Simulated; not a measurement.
# Charge state +1 of Sr_i (8-fold void) in SrCl2 (Fm-3m), part 2 of 2

How does the lattice of SrCl2 (Fm-3m) respond to Sr_i (8-fold void) at charge +1, and which states lie at the filling edge? The model is a cell of 54 host atoms with 1 Sr put in.

Plane-wave PAW DFT, PBEsol and r2SCAN; relaxation and single points of a defect supercell at fixed charge in a uniform background.

So far: Set-up; Geometry, PBEsol.

## Step 3: Single point

Level of this step: plane-wave PAW DFT, PBEsol; single point of a charged defect supercell on the structure relaxed with PBEsol.

The relaxed structure is kept and the sampling changed to a 2×2×2 shifted mesh. This run also reports how far each state near the gap is spread, and the spin density at the nuclei.

The sampling is now a 2×2×2 shifted mesh.

File qp1_M1.point/input.yaml:

```yaml
crystal:
  checkpoint: "../qp1_M1.relax.run"
  host: checkpoint
total_charge: 1
basis:
  ecutwfc: 420
  xc_grid: 2
hamiltonian:
  xc: pbesol
kpoints:
  mp_grid: { grid: [2, 2, 2], shift: [0.5, 0.5, 0.5] }
magnetization:
  spin_polarized: true
  initial_magnetization: 1
  spin_locking: { lock_magnetization: hard }
scf:
  occupations: { method: fermi_dirac, width: 0.01 }
  max_iter: 60
output:
  forces: true
  eigenvalues: true
  charged_corrections:
    epsilon: 3.02
    static_epsilon: 7.8
    defect_position: [0.25, 0.833333, 0.166667]
  eigenstates: { localisation: true }
  populations: true
  efg: {}
checkpoint:
  read: "../qp1_M1.relax.run"
  write: "../qp1_M1.point.run"
  compress: false
  write_wavefunctions: false
  write_every: 100000
```

The run is started by

```sh
> dft run input.yaml --threads 4 --pin off --max-ram 14131MiB --backend cpu --events-out ev --progress --plain --runs-dir out
```

Numbers of over 12 decimals in the logs are rounded to 6 here.

What it wrote:

```text
[...]
crystal.checkpoint: the structure is that of <dir>, a `relax` run, at its step 6: its result, under pbesol at a charge of 1 e; 55 atoms read, 0 with a starting moment; crystal.structure_sha256 for this input is
Sr: output.efg is read without spin–orbit coupling, which moves field gradients at and beside such atoms by some per cent and up to a factor of two; PAW files take it under magnetization.noncollinear and magnetization.spin_orbit
[...]
Crystal: 55 atoms, lattice volume = 1483.219 Å³
Basis set: ecut = 420 eV, 29085 PW (Γ), exchange–correlation on 144×200×200 points (8 copies of the dense FFT grid, shifted against one another)
Bands: 276, of which v1, the nominal top of the filled ones, is band 221 counted from 1 (220 counted from 0)
Symmetry: 1 space group operations
[...]
k-points: 4 of 8 (time reversal used)
[...]
Starting moments: Σ|m| = 1 μB on 55 of 55 sites; this step starts from the density that it was given
[...]
SCF iter   6: F=-104683.086566 eV  HF=-104683.086566 eV  |F-HF|=4.77e-9  |Δ(HF+E_count)|=   5.25e-8  Δρ=3.63e-7 (↑3.63e-7 ↓3.26e-7)  dr2=9.14e-9  dr2_m=3.31e-10  M=1.000 μB ∫|m|=1.103 μB  ethr=1.89e-11  ⟨swp⟩=4.0  Hψ=5672  notcnv=0
SCF 1 converged in 6 iterations: F = -104683.086566 eV  dr2 = 9.14e-9
[...]
SCF converged after 6 iterations
Stability checked in part: among states of this total moment the steps that led to this state did not find it unstable. No probe was made; neither looks for a lower state of another moment (fixed_total_moment; see scf.lower_state_search)
Magnetization: 1.0000 μB (221.0000 up, 220.0000 down)
Absolute magnetization: 1.1006 μB (∫|ρ↑−ρ↓|, with the PAW one-centre terms)
[...]
Per-site moments (μB) at R_I (Å): [(0.041291, 1.202891), (0.000183636, 1.227731), (0.00384388, 1.208373), [... 52 left out ...]
Free energy (F): -104683.086566 eV
[...]
Internal energy: -104683.085838 eV  (E = F + TS)
E sigma→0 (E₀):  -104683.086202 eV
Entropy (-TS):   -0.000729 eV (-0.013 meV/atom)
Fermi energy:    8.333860 (↑ 8.333860, ↓ 6.002758) eV
[...]
--- Forces (eV/Å), atoms counted from 1 ---
  atom   1  Sr    -0.00638543    -0.00914313     0.00051047
  atom   2  Cl     0.00294170     0.00552649     0.00687754
  atom   3  Cl    -0.00077678     0.00348036    -0.00370618
  [... 7 atoms left out ...]
  atom  11  Cl     0.00091730    -0.00198925     0.00066991
  [... 8 atoms left out ...]
  atom  20  Cl    -0.00480362     0.00257214    -0.00542652
  atom  21  Cl     0.00572348    -0.00350468     0.00398589
  [... 2 atoms left out ...]
  atom  24  Cl    -0.01043548    -0.00179454     0.00061010
  [... 1 atom left out ...]
  atom  26  Cl     0.01182140     0.00211425    -0.00218958
  [... 20 atoms left out ...]
  atom  47  Cl    -0.00132834     0.00231215     0.00253175
  atom  48  Cl     0.00210545    -0.00370149    -0.00154759
  [... 6 atoms left out ...]
  atom  55  Sr     0.00056427     0.00107857     0.00042293
  max |Σ_I F_I| component: 1.34e-7 eV/Å
--- PAW observables at the nuclei: V_zz in 10²¹ V/m², potentials from the cell's mean, atoms counted from 1 ---
  atom   1  Sr V_zz =    -0.275203   η = 0.1164   by run symmetry: allowed
            electrostatic potential = -5506.247884 V   contact ρ = 400379.792151 e/Å³   contact ρ_s (e/Å³): all electrons +0.610476, valence +0.604313
  [... 2 lines on atoms farther from the defect left out ...]
  atom   3  Cl V_zz =    +1.886210   η = 0.4491   by run symmetry: allowed
[...]
atom  11  Cl V_zz =    +1.885212   η = 0.4471   by run symmetry: allowed
[...]
atom  20  Cl V_zz =    +1.952533   η = 0.4624   by run symmetry: allowed
[...]
atom  21  Cl V_zz =    +1.951656   η = 0.4583   by run symmetry: allowed
[...]
atom  24  Cl V_zz =    +1.895408   η = 0.4490   by run symmetry: allowed
[...]
atom  26  Cl V_zz =    +1.898642   η = 0.4452   by run symmetry: allowed
[...]
atom  47  Cl V_zz =    +1.957188   η = 0.4479   by run symmetry: allowed
[...]
atom  48  Cl V_zz =    +1.960298   η = 0.4432   by run symmetry: allowed
[...]
atom  55  Sr V_zz =    +2.439567   η = 0.3674   by run symmetry: allowed
[...]
--- Charged-cell corrections in eV (Makov–Payne, q = +1.000 e, ε = 3.020 of the electrons, 7.800 with the ions) ---
[...]
E_corr1          = +0.586238  (monopole, q²α_M/2εL)
  F Makov-Payne    = n/a  (the rows are of the electrons' constant alone; dft place-levels tells what screens the charge)
[...]
--- Band table (eV; the first three rows and the last of 8) ---
[...]
[... further k-points left out ...]
--- Löwdin populations: 55 sites ---
  site symbol       q [e]    m [muB]
     0     Sr      8.3565     0.0075
     1     Cl      7.7117    -0.0001
     2     Cl      7.6927    -0.0025
  [... 7 atoms left out ...]
    10     Cl      7.6927    -0.0025
  [... 8 atoms left out ...]
    19     Cl      7.6941    -0.0025
    20     Cl      7.6940    -0.0025
  [... 2 atoms left out ...]
    23     Cl      7.6928    -0.0025
  [... 1 atom left out ...]
    25     Cl      7.6928    -0.0025
  [... 20 atoms left out ...]
    46     Cl      7.6939    -0.0025
    47     Cl      7.6939    -0.0025
  [... 6 atoms left out ...]
    54     Sr      8.3565     0.0084
  spilling = 0.010918 (of n_electrons = 441.000000)
```

Run time: 3.8 min. Hardware: 4 threads of Arm Neoverse V2, shared host; peak memory 7.5 GiB.

Reading the cycles: dr2 is the Hartree energy of the density residual (eV), the measure of convergence; HF is the Harris–Foulkes estimate of the energy, which meets the free energy F at convergence.

Under PBEsol at a 2×2×2 shifted mesh the largest force component on this structure is 0.01 eV/Å.

States next to the filling edge at the first k-point, on the run's own zero (eigenstates.tsv). The participation number counts the atoms that a state is spread over, of 55; bands count from 0.

```csv
spin,band,energy (eV),occupation,participation,largest share on,share
down,214,3.249,1.00,33.1,Cl32,0.05
down,215,3.269,1.00,35.8,Cl35,0.04
down,216,3.302,1.00,28.3,Cl23,0.06
down,217,3.351,1.00,22.0,Cl5,0.08
down,218,3.432,1.00,34.9,Cl5,0.05
down,219,3.453,1.00,35.3,Cl23,0.04
down,220,8.540,0.00,10.6,Sr55,0.25
down,221,8.766,0.00,13.3,Sr55,0.22
down,222,9.084,0.00,54.4,Cl51,0.02
down,223,9.310,0.00,36.8,Sr28,0.07
down,224,9.336,0.00,45.7,Sr13,0.04
up,215,3.267,1.00,35.7,Cl35,0.04
up,216,3.300,1.00,28.2,Cl23,0.06
up,217,3.349,1.00,21.9,Cl5,0.08
up,218,3.430,1.00,34.9,Cl5,0.05
up,219,3.451,1.00,35.2,Cl23,0.04
up,220,8.285,0.99,8.7,Sr55,0.29
up,221,8.397,0.00,9.8,Sr55,0.27
up,222,9.030,0.00,53.9,Sr55,0.03
up,223,9.278,0.00,44.3,Sr46,0.06
up,224,9.290,0.00,41.3,Sr43,0.05
up,225,9.315,0.00,43.1,Sr22,0.05
```

Under PBEsol at the first k-point of a 2×2×2 shifted mesh, the highest filled state is spin up, spread over 9 of 55 atoms, and the lowest empty one, 0.11 eV above it, is spin up, spread over 10 of 55 atoms.

Valence electrons by atom (Löwdin), nearest atoms first, with the excess over far atoms of the same element, which can also hold differences between inequivalent host sites (the log counts sites from 0):

```csv
atom,distance from the centre (Å),electrons,excess
Sr55,0.01,8.356,-0.001
Cl26,2.92,7.693,-0.017
Cl48,2.93,7.694,-0.016
Cl21,2.93,7.694,-0.016
Cl3,2.93,7.693,-0.018
Cl20,2.93,7.694,-0.016
Cl11,2.93,7.693,-0.018
Cl47,2.94,7.694,-0.016
```

The largest moments in the atoms' spheres: Sr55 0.16, Sr1 0.04, Sr49 0.04, Sr46 0.03, Sr4 0.03, Sr22 0.00 μB.

Contact couplings A = (2/3) μ0 ge μB gN μN ρs / (2S h), for each element's most abundant magnetic isotope:

```csv
atom,isotope,distance from the centre (Å),contact spin density (e/Å³),A (MHz)
Sr1,87Sr,3.60,0.610,-17.6
Sr49,87Sr,3.61,0.609,-17.5
Sr55,87Sr,0.01,-0.484,13.9
Sr4,87Sr,3.65,0.434,-12.5
Sr46,87Sr,3.64,0.433,-12.5
Cl47,35Cl,2.94,-0.0409,-2.7
Cl48,35Cl,2.93,-0.0409,-2.7
Cl20,35Cl,2.93,-0.0406,-2.6
Cl21,35Cl,2.93,-0.0406,-2.6
Cl24,35Cl,2.94,-0.0399,-2.6
```

## Step 4: Levels and charges at this geometry, r2SCAN

r2SCAN on the same structure is run to see how far the result rests on the functional, though not on the errors that semilocal functionals share; the sampling changes too, to one point at (¼, ¼, ¼), so differences hold both changes. This run also reports how far each state near the gap is spread, and the spin density at the nuclei.

The sampling is now one point at (¼, ¼, ¼).

qp1_M1.r2scan/input.yaml, as its differences from qp1_M1.point/input.yaml of step 3:

```diff
@@ -5,8 +5,8 @@
 basis:
-  ecutwfc: 420
+  ecutwfc: 500
   xc_grid: 2
 hamiltonian:
-  xc: pbesol
+  xc: r2scan
 kpoints:
-  mp_grid: { grid: [2, 2, 2], shift: [0.5, 0.5, 0.5] }
+  mp_grid: { grid: [1, 1, 1], shift: [0.25, 0.25, 0.25] }
 magnetization:
@@ -29,4 +29,3 @@
 checkpoint:
-  read: "../qp1_M1.relax.run"
-  write: "../qp1_M1.point.run"
+  write: "../qp1_M1.r2scan.run"
   compress: false
```

What it wrote:

```text
[...]
Warning: This run holds its total moment fixed (magnetization.spin_locking.lock_magnetization: hard) and mixes its density by anderson or broyden (scf.mixing.algorithm, typed or taken by auto). [...]
[...]
Crystal: 55 atoms, lattice volume = 1483.219 Å³
Basis set: ecut = 500 eV, 37655 PW (Γ), exchange–correlation on 144×216×216 points (8 copies of the dense FFT grid, shifted against one another)
Bands: 276, of which v1, the nominal top of the filled ones, is band 221 counted from 1 (220 counted from 0)
Symmetry: 1 space group operations
[...]
k-points: 1
[...]
Starting moments: Σ|m| = 1 μB on 1 of 55 sites
[...]
atom  48  Cl V_zz =    +1.556916   η = 0.6085   by run symmetry: allowed
[...]
atom  55  Sr V_zz =    -2.564799   η = 0.2024   by run symmetry: allowed
[...]
E_corr1          = +0.586238  (monopole, q²α_M/2εL)
[...]
--- Band table (eV) ---
[...]
--- Löwdin populations: 55 sites ---
  site symbol       q [e]    m [muB]
     0     Sr      8.3344     0.0086
     1     Cl      7.7385    -0.0001
     2     Cl      7.7219    -0.0014
  [... 7 atoms left out ...]
    10     Cl      7.7219    -0.0014
  [... 8 atoms left out ...]
    19     Cl      7.7234    -0.0013
    20     Cl      7.7233    -0.0013
  [... 2 atoms left out ...]
    23     Cl      7.7221    -0.0013
  [... 1 atom left out ...]
    25     Cl      7.7221    -0.0013
  [... 20 atoms left out ...]
    46     Cl      7.7229    -0.0014
    47     Cl      7.7229    -0.0014
  [... 6 atoms left out ...]
    54     Sr      8.3328     0.0095
  spilling = 0.009632 (of n_electrons = 441.000000)
[key lines of the parts left out:]
SCF converged after 18 iterations
Magnetization: 1.0000 μB (221.0000 up, 220.0000 down)
Free energy (F): -106713.740289 eV
Fermi energy:    8.651910 (↑ 8.651910, ↓ 6.033917) eV
```

Run time: 2.5 min. Hardware: 4 threads; peak memory 5.5 GiB.

Under r2SCAN at one point at (¼, ¼, ¼) the largest force component on this structure is 0.10 eV/Å, so it isn't at rest in these settings.

Under r2SCAN at one point at (¼, ¼, ¼), the highest filled state is spin up, spread over 8 of 55 atoms, and the lowest empty one, 0.27 eV above it, is spin up, spread over 10 of 55 atoms.

The largest moments in the atoms' spheres: Sr55 0.18, Sr1 0.05, Sr49 0.05, Sr46 0.02, Sr4 0.02, Sr22 0.01 μB.

Isotropic hyperfine couplings from the contact spin densities (Fermi contact term with core polarisation, no dipolar part), the largest:

```csv
atom,isotope,distance from the centre (Å),contact spin density (e/Å³),A (MHz)
Sr55,87Sr,0.01,-0.685,19.7
Sr1,87Sr,3.60,0.662,-19.1
Sr49,87Sr,3.61,0.660,-19.0
Sr4,87Sr,3.65,0.108,-3.1
Sr46,87Sr,3.64,0.107,-3.1
```

From the caveats of place-levels on the PBEsol run of this state at a 2×2×2 shifted mesh, each cut to its opening words:

- charge +1 (1 μB): it parts from the run at its places by a charge that spreads by about 1.9 Å along one vector (1.4 Å or more is wide), by the spins about the atoms, where the [...]
- charge +1 (1 μB): its alignment with the host at atomic sites is doubtful: the mean over the far sites moves by -0.0925 eV from their farther parts to their nearer, more than [...]
- charge +1 (1 μB): its displacements don't fall off away from the defect: farther atoms stand 0.022 Å off the host's places

## Step 5: What came out

```json
{
  "charge": "+1",
  "total moment": "1.00 μB, locked in the input",
  "energy gained in the first finished relaxation of this state as set up": "1.05 eV, from the start as set up",
  "largest displacement from the places given at the start (PBEsol)": "0.23 Å",
  "neighbours of Sr55 (PBEsol)": "Cl 2.93, Cl 2.93, Cl 2.93, Cl 2.93, Cl 2.93, Cl 2.93, Cl 2.93, Cl 2.93 Å",
  "correction by place-levels, image charge and alignment (PBEsol)": "0.43 eV",
  "highest filled state at the first k-point (PBEsol, 2×2×2 shifted mesh)": "spin up, spread over 9 of 55 atoms",
  "lowest empty state at the first k-point (PBEsol, 2×2×2 shifted mesh)": "0.11 eV above it, spin up, spread over 10 of 55 atoms",
  "largest contact hyperfine coupling (PBEsol, 2×2×2 shifted mesh)": "-17.6 MHz (87Sr, Sr1)",
  "highest filled state at the first k-point (r2SCAN, one point at (¼, ¼, ¼))": "spin up, spread over 8 of 55 atoms",
  "lowest empty state at the first k-point (r2SCAN, one point at (¼, ¼, ¼))": "0.27 eV above it, spin up, spread over 10 of 55 atoms",
  "largest contact hyperfine coupling (r2SCAN, one point at (¼, ¼, ¼))": "19.7 MHz (87Sr, Sr55)"
}
```

What this shows: At charge +1 the cell relaxes by 1.05 eV from its start (a figure that depends in part on that start) in its first finished relaxation; after the last one (PBEsol) atoms stand up to 0.23 Å from the places given at the start; at the first k-point (PBEsol, 2×2×2 shifted mesh) the highest filled state is spread over 9 of 55 atoms and the lowest empty one lies 0.11 eV above it. place-levels (PBEsol) holds charge +1 at 1 μB, and puts (+2/+1) at 4.11 eV and (+1/0) at 4.63 eV above the valence top, with a gap of 5.25 eV. The energy fell by 1.052 eV from the randomly displaced start; against the sites as typed, Sr28 ends farthest off, by 0.23 Å, once the mean shift is taken out. Against a neutral run at the same places, place-levels reads the difference in charge as wide (1.88 Å where it is widest against the cell, wide from 1.38 Å); the carrier so read can be that of either run. What this leaves open (PBEsol results): PBEsol makes the gap too small and tends to spread out bound carriers.

[Logs are printed without paths, hosts, clocks, repeated set-up lines and the standing remarks that a program may print on its own settings, such as how far it seeks lower states.]

[Hosts, paths, dates, database ids (printed as entryN), source tags and the programs' standing remarks are cut or masked in the printed files.]

[A defect's name tells the site on which it was built; relaxed atoms can leave that site.]

[For some hosts the program warned that the k-mesh of the response run may be too coarse for force constants and the static dielectric constant; such warnings are not shown here.]
